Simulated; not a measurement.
Entries from a set of simulations; values are calculated unless marked as measured.

```
! title: Collinear magnetic orders of MgCr2O4
! method: PBEsol with U = 3.5 eV on Cr d; plane-wave spin-polarised DFT, collinear, default PAW files, self-consistent single point (and 2 further levels or steps)
! program: unnamed code
! settings of one run: cutoff 420 eV, 6×6×6 k-mesh, Fermi-Dirac occupations, smearing width 0.1 eV, start orbitals atoms, PAW set soft 2
! cost: 5 runs, 35 min in all on 4 threads of Arm Neoverse V2, shared host (the runs of this entry)
! notes: In doubt: warnings of the run leave room for a lower electronic state (in some of the runs), so energies may not be the lowest and differences between runs may mislead. The program’s warnings: symmetry narrowed by occupation matrices. Functional: PBEsol with U = 3.5 eV on Cr d. The cell is a database entry; whether it is the phase that this substance takes at low temperature was not checked, so the results belong to this structure alone. A coupling run on the lowest state with moments reads a negative rotation (-4.2 meV a cell at q = (0.33, 0.00, -0.50) of its cell, a point of a coarse mesh), so another order, collinear or not, may lie lower; [rest of the remark cut]
! lowest state found: antiferromagnetic (initial antiferro ++−−)
! largest site moment in that state: 2.44 μB
! net moment a cell in that state: 0 μB
! next state: ferrimagnetic, 3.13 meV a magnetic atom higher
CELL_PARAMETERS angstrom
0.00000 4.16440 4.16440
4.16440 0.00000 4.16440
4.16440 4.16440 0.00000
ATOMIC_POSITIONS crystal
Mg 0.00000 0.00000 0.00000
Mg 0.25000 0.25000 0.25000
Cr 0.62500 0.62500 0.62500
Cr 0.12500 0.62500 0.62500
Cr 0.62500 0.62500 0.12500
Cr 0.62500 0.12500 0.62500
O 0.86372 0.86372 0.86372
O 0.84115 0.38628 0.38628
O 0.86372 0.86372 0.40886
O 0.38628 0.84115 0.38628
O 0.40886 0.86372 0.86372
O 0.38628 0.38628 0.38628
O 0.86372 0.40886 0.86372
O 0.38628 0.38628 0.84115
```

[Logs and program files are shortened in this print: banners, set-up blocks, solver, clock and traceback lines can be left out without a mark of their own.]

[Logs are printed without paths, hosts, clocks, repeated set-up lines and the standing remarks that a program may print on its own settings, such as how far it seeks lower states.]

[Hosts, paths, dates, database ids (printed as entryN), source tags and the programs' standing remarks are cut or masked in the printed files.]

[Where a cell is said to come from a database of computed structures, the database is the Materials Project.]
